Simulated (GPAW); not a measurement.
# Optical response of C, part 2 of 2

Aim: the dielectric function of C, and the optical constants that follow from it. The cell comes from an older database entry, whose edges can differ from later determinations, mostly by under a per cent.

GPAW 26.7.0; DFT, PBE, plane-wave PAW (GPAW data sets), scalar-relativistic, RPA, optical limit.

So far. Step 2 (Ground state): There are states at the Fermi level within the smearing, so the occupations stay smeared and the carriers get a Drude term.

The database entry behind the starting cell differs from later determinations by our own check (an axis about 1.2 % long against later determinations), so it need not match the best structure at ambient conditions.

**4. Spectrum**

With the density converged, the vertical transitions are summed over the zone.

This step: DFT, PBE, plane-wave PAW (GPAW data sets), scalar-relativistic, RPA, optical limit (GPAW 26.7.0).

The input, df.py:

```python
from gpaw.response.df import DielectricFunction

df = DielectricFunction('full.gpw', frequencies={'type': 'nonlinear', 'domega0': 0.03, 'omega2': 8},
                        ecut=50,
                        eta=0.12,
                        nbands=29,
                        rate=0.1,
                        txt='df.txt')
for direction in ['x', 'z']:
    df.get_dielectric_function(xc='RPA', direction=direction, filename=f'df_{direction}.csv')
```

The run is started by

```console
$ OMP_NUM_THREADS=1 python df.py
```

Numbers of over 12 decimals in the logs are rounded to 6 here.

The log of the run:

```text
Using integrator: PointIntegrator
NonLinearFrequencyDescriptor(from 0.000 to 54.791 eV, 477 points)
Nonperiodic BCs:  [False False False]
Using integrator: PointIntegrator
NonLinearFrequencyDescriptor(from 0.000 to 54.791 eV, 477 points)
Nonperiodic BCs:  [False False False]
Using integrator: PointIntegrator

Calculating chi0 body with:
    Ground state adapter containing:
    Number of spins: 1
    Number of kpoints: 1125
    Number of irreducible kpoints: 119
    Number of completely occupied states: 6
    Number of partially occupied states: 10

    Linear response parametrization:
    q_c: [0.0, 0.0, 0.0]
    Number of frequency points: 477
    Planewave cutoff: 50.0
    Number of bands: 29
    Number of planewaves: 37
    Broadening (eta): 0.12

Integrating chi0 body.

Symmetries of q_c:
    Direct symmetries (Uq -> q): 6
    Indirect symmetries (TUq -> q): 6
In total 12 allowed symmetries.

119 groups of equivalent kpoints. 89.422222% reduction.

Integral kind: spectral function

Calculating chi0 optical extensions with:
    Ground state adapter containing:
    Number of spins: 1
    Number of kpoints: 1125
    Number of irreducible kpoints: 119
    Number of completely occupied states: 6
    Number of partially occupied states: 10

    Linear response parametrization:
    Number of frequency points: 477
    Planewave cutoff: 50.0
    Number of bands: 29
    Number of planewaves: 37
    Broadening (eta): 0.12
Integrating chi0 head and wings.

Symmetries of q_c:
    Direct symmetries (Uq -> q): 6
    Indirect symmetries (TUq -> q): 6
In total 12 allowed symmetries.

119 groups of equivalent kpoints. 89.422222% reduction.

Integral kind: spectral function wings

Calculating drude chi0 with:
    Number of frequency points:477
    Plasma frequency decay rate: 0.1 eV

    Ground state adapter containing:
    Number of spins: 1
    Number of kpoints: 1125
    Number of irreducible kpoints: 119
    Number of completely occupied states: 6
    Number of partially occupied states: 10

Symmetries of q_c:
    Direct symmetries (Uq -> q): 6
    Indirect symmetries (TUq -> q): 6
In total 12 allowed symmetries.

119 groups of equivalent kpoints. 89.422222% reduction.

Integral kind: intraband
Plasma frequency:
[[0.83+0.j 0.  +0.j 0.  +0.j]
 [0.  +0.j 0.83+0.j 0.  +0.j]
 [0.  +0.j 0.  +0.j 0.33+0.j]]
```

It took 9.5 s on 1 thread of Arm Neoverse V2, shared host; peak memory 0.19 GiB.

Numbers from this step:

```
centre of weight of the strongest loss peak in the window : 7.237 eV
```

Some rows of df_x.csv (energy; Re and Im without local fields; Re and Im with them):

```text
0.000000, 281.314328, 0.000000, 281.157762, 0.000000
0.429336, -18.691018, 64.880858, -18.793641, 64.869941
0.878195, -13.273857, 11.991850, -13.390279, 11.982577
1.347938, 7.987738, 5.653516, 7.843494, 5.637498
1.840057, 1.469633, 9.447520, 1.344379, 9.415096
2.356191, 6.000920, 5.735934, 5.844968, 5.679305
2.898142, 4.541758, 13.060302, 4.421444, 12.924271
3.467895, 3.873529, 10.152676, 3.793958, 9.996825
4.067647, 3.157888, 17.340715, 3.214367, 16.988777
4.699832, -5.581795, 7.989948, -5.514259, 7.954554
5.367152, -2.025085, 4.038664, -2.026586, 3.970742
6.072622, -1.644977, 1.690235, -1.658568, 1.670009
6.819608, -0.427316, 1.162589, -0.447572, 1.139278
7.611886, 0.600771, 0.469605, 0.561521, 0.455909
8.453705, 1.431335, 0.394323, 1.375157, 0.376535
9.349861, 2.257071, 0.299486, 2.167899, 0.279094
10.305790, 3.184191, 0.424746, 3.038028, 0.378750
11.327680, 5.026236, 0.773726, 4.653899, 0.623702
12.422601, 5.467203, 4.055860, 5.615932, 3.284432
13.598673, 4.145278, 6.632806, 4.803538, 6.370360
```

The Im ε has structure finer than the step of the table below, so its rows give means over 0.25 eV, whole bins alone (the curve runs from 0.305 to 14.0 eV). Peaks (eV: height): E ∥ x 1.662: 18.2, 2.859: 13.1, 3.468: 10.00, 4.068: 17.0, 12.668: 5.44, 13.686: 6.56; E ∥ z 3.807: 1.14, 11.103: 3.67, 11.787: 6.73, 13.599: 3.73.

Sum at mesh points, not converged in k. The Im ε by photon energy; means over each step:

| photon energy (eV) | E ∥ x | E ∥ z |
| --- | --- | --- |
| 0.50 | 59.9 | 0.188 |
| 0.75 | 25.4 | 0.0681 |
| 1.00 | 7.72 | 0.0491 |
| 1.25 | 5.14 | 0.0634 |
| 1.50 | 11.8 | 0.165 |
| 1.75 | 13.6 | 0.329 |
| 2.00 | 9.61 | 0.611 |
| 2.25 | 5.59 | 0.665 |
| 2.50 | 6.89 | 0.488 |
| 2.75 | 9.35 | 0.660 |
| 3.00 | 10.5 | 0.460 |
| 3.25 | 8.10 | 0.357 |
| 3.50 | 9.39 | 0.653 |
| 3.75 | 8.28 | 0.978 |
| 4.00 | 14.2 | 0.754 |
| 4.25 | 14.3 | 0.821 |
| 4.50 | 9.27 | 0.521 |
| 4.75 | 6.97 | 0.455 |
| 5.00 | 3.87 | 0.346 |
| 5.25 | 3.66 | 0.240 |
| 5.50 | 3.57 | 0.168 |
| 5.75 | 2.48 | 0.183 |
| 6.00 | 1.82 | 0.180 |
| 6.25 | 1.24 | 0.109 |
| 6.50 | 1.28 | 0.125 |
| 6.75 | 1.25 | 0.114 |
| 7.00 | 0.862 | 0.0789 |
| 7.25 | 0.887 | 0.100 |
| 7.50 | 0.607 | 0.0713 |
| 7.75 | 0.474 | 0.0741 |
| 8.00 | 0.583 | 0.0876 |
| 8.25 | 0.453 | 0.0696 |
| 8.50 | 0.390 | 0.0733 |
| 8.75 | 0.379 | 0.101 |
| 9.00 | 0.290 | 0.111 |
| 9.25 | 0.250 | 0.107 |
| 9.50 | 0.283 | 0.128 |
| 9.75 | 0.260 | 0.147 |
| 10.00 | 0.249 | 0.184 |
| 10.25 | 0.340 | 0.290 |
| 10.50 | 0.343 | 0.441 |
| 10.75 | 0.340 | 0.963 |
| 11.00 | 0.387 | 2.85 |
| 11.25 | 0.553 | 2.80 |
| 11.50 | 1.06 | 3.66 |
| 11.75 | 1.90 | 5.98 |
| 12.00 | 2.58 | 6.04 |
| 12.25 | 2.79 | 5.14 |
| 12.50 | 3.98 | 3.21 |
| 12.75 | 4.44 | 2.51 |
| 13.00 | 3.08 | 1.82 |
| 13.25 | 3.92 | 2.18 |
| 13.50 | 5.42 | 3.20 |
| 13.75 | 5.71 | 3.27 |

Values under 1 per cm are given as 1; sum at mesh points, not converged in k. The absorption coefficient by photon energy:

| photon energy (eV) | E ∥ x (1/cm) | E ∥ z (1/cm) |
| --- | --- | --- |
| 0.5 | 3.0e5 | 2747 |
| 1.0 | 2.8e5 | 1471 |
| 1.5 | 2.1e5 | 6459 |
| 2.0 | 4.2e5 | 36500 |
| 2.5 | 3.6e5 | 36553 |
| 3.0 | 6.2e5 | 43416 |
| 3.5 | 6.7e5 | 71081 |
| 4.0 | 8.3e5 | 94910 |
| 4.5 | 1.2e6 | 76002 |
| 5.0 | 1.1e6 | 56599 |
| 5.5 | 1.1e6 | 31998 |
| 6.0 | 8.9e5 | 36841 |
| 6.5 | 6.4e5 | 28017 |
| 7.0 | 5.0e5 | 16680 |
| 7.5 | 3.2e5 | 15749 |
| 8.0 | 2.3e5 | 21798 |
| 8.5 | 1.3e5 | 17650 |
| 9.0 | 93729 | 28985 |
| 9.5 | 88858 | 33347 |
| 10.0 | 76243 | 46473 |
| 10.5 | 1.0e5 | 1.0e5 |
| 11.0 | 1.1e5 | 6.6e5 |
| 11.5 | 2.5e5 | 8.7e5 |
| 12.0 | 7.2e5 | 1.7e6 |
| 12.5 | 9.7e5 | 1.6e6 |
| 13.0 | 8.6e5 | 9.4e5 |
| 13.5 | 1.5e6 | 1.3e6 |

The Im ε, E ∥ x has structure finer than the step of the table below, so its rows give means over 0.5 eV, whole bins alone (the curve runs from 0.305 to 14.0 eV). Peaks (eV: height): without local fields 1.66: 18.3, 2.86: 13.3, 3.47: 10.2, 4.07: 17.3, 12.67: 5.83, 13.60: 6.63; with local fields 1.66: 18.2, 2.86: 13.1, 3.47: 10.00, 4.07: 17.0, 12.67: 5.44, 13.69: 6.56.

Sum at mesh points, not converged in k. The Im ε, E ∥ x by photon energy; means over each step:

| photon energy (eV) | without local fields | with local fields |
| --- | --- | --- |
| 1.0 | 9.44 | 9.44 |
| 1.5 | 11.4 | 11.4 |
| 2.0 | 8.96 | 8.93 |
| 2.5 | 6.63 | 6.57 |
| 3.0 | 10.2 | 10.1 |
| 3.5 | 8.91 | 8.78 |
| 4.0 | 13.4 | 13.2 |
| 4.5 | 9.95 | 9.87 |
| 5.0 | 4.33 | 4.30 |
| 5.5 | 3.41 | 3.37 |
| 6.0 | 1.84 | 1.81 |
| 6.5 | 1.29 | 1.26 |
| 7.0 | 0.960 | 0.938 |
| 7.5 | 0.658 | 0.640 |
| 8.0 | 0.559 | 0.537 |
| 8.5 | 0.423 | 0.403 |
| 9.0 | 0.311 | 0.294 |
| 9.5 | 0.299 | 0.277 |
| 10.0 | 0.291 | 0.263 |
| 10.5 | 0.390 | 0.346 |
| 11.0 | 0.476 | 0.402 |
| 11.5 | 1.45 | 1.14 |
| 12.0 | 3.09 | 2.47 |
| 12.5 | 4.62 | 3.98 |
| 13.0 | 3.59 | 3.40 |
| 13.5 | 5.61 | 5.31 |

The reflectivity at normal incidence has structure finer than the step of the table below, so its rows give means over 0.5 eV, whole bins alone (the curve runs from 0.305 to 14.0 eV). Peaks (eV: height): E ∥ x 1.70: 49.6, 2.90: 41.8, 4.89: 61.9, 12.67: 25.2, 13.69: 28.7; E ∥ z 1.99: 7.97, 11.03: 21.6, 12.26: 33.1.

Sum at mesh points, not converged in k. Table of reflectivity at normal incidence by photon energy; means over each step:

| photon energy (eV) | E ∥ x (%) | E ∥ z (%) |
| --- | --- | --- |
| 1.0 | 53.9 | 6.05 |
| 1.5 | 38.6 | 7.06 |
| 2.0 | 36.7 | 7.40 |
| 2.5 | 29.0 | 6.21 |
| 3.0 | 37.1 | 5.48 |
| 3.5 | 34.2 | 6.90 |
| 4.0 | 43.0 | 5.63 |
| 4.5 | 54.6 | 4.00 |
| 5.0 | 55.3 | 3.54 |
| 5.5 | 47.7 | 3.85 |
| 6.0 | 48.7 | 4.24 |
| 6.5 | 30.2 | 4.68 |
| 7.0 | 19.5 | 5.09 |
| 7.5 | 7.48 | 5.57 |
| 8.0 | 1.66 | 6.18 |
| 8.5 | 1.46 | 6.94 |
| 9.0 | 2.44 | 7.78 |
| 9.5 | 4.28 | 8.98 |
| 10.0 | 6.23 | 10.8 |
| 10.5 | 8.21 | 14.1 |
| 11.0 | 11.0 | 19.2 |
| 11.5 | 15.5 | 21.8 |
| 12.0 | 18.1 | 29.4 |
| 12.5 | 22.0 | 25.5 |
| 13.0 | 18.8 | 13.0 |
| 13.5 | 25.3 | 17.7 |

The loss function −Im 1/ε at q → 0 has structure finer than the step of the table below, so its rows give means over 0.5 eV, whole bins alone (the curve runs from 0.305 to 14.0 eV). Peaks (eV: height): E ∥ x 7.10: 1.23, 7.50: 1.34; E ∥ z 2.78: 0.108, 4.33: 0.186, 12.92: 0.499.

Sum at mesh points, not converged in k. The loss function −Im 1/ε at q → 0 by energy loss; means over each step:

| energy loss (eV) | E ∥ x | E ∥ z |
| --- | --- | --- |
| 1.0 | 0.0957 | 0.00709 |
| 1.5 | 0.0565 | 0.0206 |
| 2.0 | 0.111 | 0.0656 |
| 2.5 | 0.0837 | 0.0759 |
| 3.0 | 0.0861 | 0.0748 |
| 3.5 | 0.0943 | 0.0781 |
| 4.0 | 0.0655 | 0.140 |
| 4.5 | 0.0829 | 0.131 |
| 5.0 | 0.134 | 0.0803 |
| 5.5 | 0.192 | 0.0359 |
| 6.0 | 0.289 | 0.0324 |
| 6.5 | 0.651 | 0.0203 |
| 7.0 | 1.02 | 0.0144 |
| 7.5 | 0.992 | 0.0115 |
| 8.0 | 0.401 | 0.0108 |
| 8.5 | 0.191 | 0.00898 |
| 9.0 | 0.0912 | 0.0110 |
| 9.5 | 0.0529 | 0.0107 |
| 10.0 | 0.0345 | 0.0124 |
| 10.5 | 0.0334 | 0.0200 |
| 11.0 | 0.0255 | 0.0683 |
| 11.5 | 0.0406 | 0.0853 |
| 12.0 | 0.0749 | 0.145 |
| 12.5 | 0.0928 | 0.307 |
| 13.0 | 0.122 | 0.399 |
| 13.5 | 0.102 | 0.256 |

At chosen wavelengths:

| wavelength (nm) | n x | k x | R (%) x | 1/α x | n z | k z | R (%) z | 1/α z |
| --- | --- | --- | --- | --- | --- | --- | --- | --- |
| 1064 | 1.78 | 1.410 | 26.9 | 60 nm | 1.67 | 0.016 | 6.4 | 5.3 µm |
| 800 | 3.87 | 1.914 | 43.4 | 33 nm | 1.74 | 0.057 | 7.4 | 1.1 µm |
| 633 | 2.64 | 1.994 | 38.7 | 25 nm | 1.77 | 0.154 | 8.0 | 326 nm |
| 532 | 2.54 | 1.057 | 25.6 | 40 nm | 1.61 | 0.172 | 5.9 | 246 nm |
| 365 | 2.78 | 1.709 | 35.4 | 17 nm | 1.69 | 0.142 | 6.9 | 204 nm |
| 308 | 3.35 | 2.382 | 45.5 | 10 nm | 1.51 | 0.224 | 4.8 | 110 nm |
| 193 | 0.64 | 0.990 | 30.1 | 16 nm | 1.55 | 0.039 | 4.7 | 396 nm |

In reflection the computed colour is faintly pink-red: x = 0.329, y = 0.306, luminous reflectivity 18 %.

**5. Results**

| Item | Value |
| --- | --- |
| centre of weight of the strongest loss peak in the window, first axis | 7.24 eV |

In words: At this level (PBE, RPA) C is a metal. The mesh is too coarse to trust the carriers' weight, the reflectivity or the colour to better than tens of per cent. In reflection the computed colour is faintly pink-red: x = 0.329, y = 0.306, luminous reflectivity 18 %. The carriers' damping of 0.1 eV is typed, not computed; it shapes the response at the lowest energies. The atoms keep their fractional positions in the strained cell; they aren't relaxed. GPAW's carrier term has the form −ωp²/(ω + i·rate)², which damps like twice the rate and fails at low energy, so the curves leave the lowest energies out. The sum runs over mesh points 0.20 Å⁻¹ apart with no interpolation, so peaks are partly noise of the mesh, and the Drude plasma energy, a sum over the Fermi surface, isn't converged.

[Machine, clock and banner lines and Python warnings are left out of the logs.]

[Logs are printed without paths, hosts, clocks, repeated set-up lines and the standing remarks that a program may print on its own settings, such as how far it seeks lower states.]

[Hosts, paths, dates, database ids (printed as entryN), source tags and the programs' standing remarks are cut or masked in the printed files.]
